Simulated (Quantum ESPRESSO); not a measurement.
# Calculated records

```
KF (Carobbiite): modes at Γ and the response to a field
1.0
    -2.57889    0.00000    2.57889
     0.00000    2.57889    2.57889
    -2.57889    2.57889    0.00000
K F
1 1
Direct
  0.00000 0.00000 0.00000
  0.50000 0.50000 0.50000
# method: DFT LDA, scalar-relativistic, plane waves, GBRV ultrasoft pseudopotentials
# program: Quantum ESPRESSO 7.5
# settings of one run: cutoff 55 Ry, 8×8×8 k-mesh, fixed occupations, response threshold 1.00e-18, field response on, q point (0, 0, 0)
# notes: These are harmonic frequencies at zero temperature: anharmonic shifts and linewidths and thermal expansion are left out.
# space group after relaxation: Fm-3m
# volume per atom: 17.2 Å³
# gap on the k-mesh: 6.37 eV
# highest optical zone-centre mode (no LO-TO term): 212.4 cm⁻¹
# highest mode moved by the LO-TO term: 340.2 cm⁻¹
# mean high-frequency dielectric constant: 2.10
# largest Born charge in size (third of the trace): 1.15 e
# mean static dielectric constant: 5.38
# imaginary optical modes at the zone centre (no q mesh in this session): none
```

Wall times in the study that this comes from, which may hold more runs than are used here (LDA, KF, 2 atoms), on shared hosts:

| program | run | k-mesh | cutoff | hardware | runs | wall time |
| --- | --- | --- | --- | --- | --- | --- |
| Quantum ESPRESSO's pw.x | SCF | 6×6×6 | 55 Ry | 4 MPI ranks of Intel Xeon 6975P-C (Granite Rapids) | 1 | 3 s |
| Quantum ESPRESSO's pw.x | cell relaxation | 8×8×8 | 66 Ry | 4 MPI ranks of Intel Xeon 6975P-C (Granite Rapids) | 1 | 32 s |
| Quantum ESPRESSO's pw.x | SCF | 8×8×8 | 55 Ry | 4 MPI ranks of Intel Xeon 6975P-C (Granite Rapids) | 5 | 3.6 to 5.1 s each |
| Quantum ESPRESSO's ph.x | phonons by linear response | 8×8×8 | 55 Ry | 4 MPI ranks of Intel Xeon 6975P-C (Granite Rapids) | 5 | 29 to 37 s each |
| Quantum ESPRESSO's dynmat.x | zone-centre modes, IR and Raman | 8×8×8 | 55 Ry | 1 thread of Intel Xeon 6975P-C (Granite Rapids) | 2 | 0.55 to 0.56 s each |

Each time is that of one step. Some steps read the files of earlier runs, which need not all be listed here.

[Host names and launcher messages were left out of these logs when they were recorded.]

[Logs are printed without paths, hosts, clocks, repeated set-up lines and the standing remarks that a program may print on its own settings, such as how far it seeks lower states.]

[Hosts, paths, dates, database ids (printed as entryN), source tags and the programs' standing remarks are cut or masked in the printed files.]
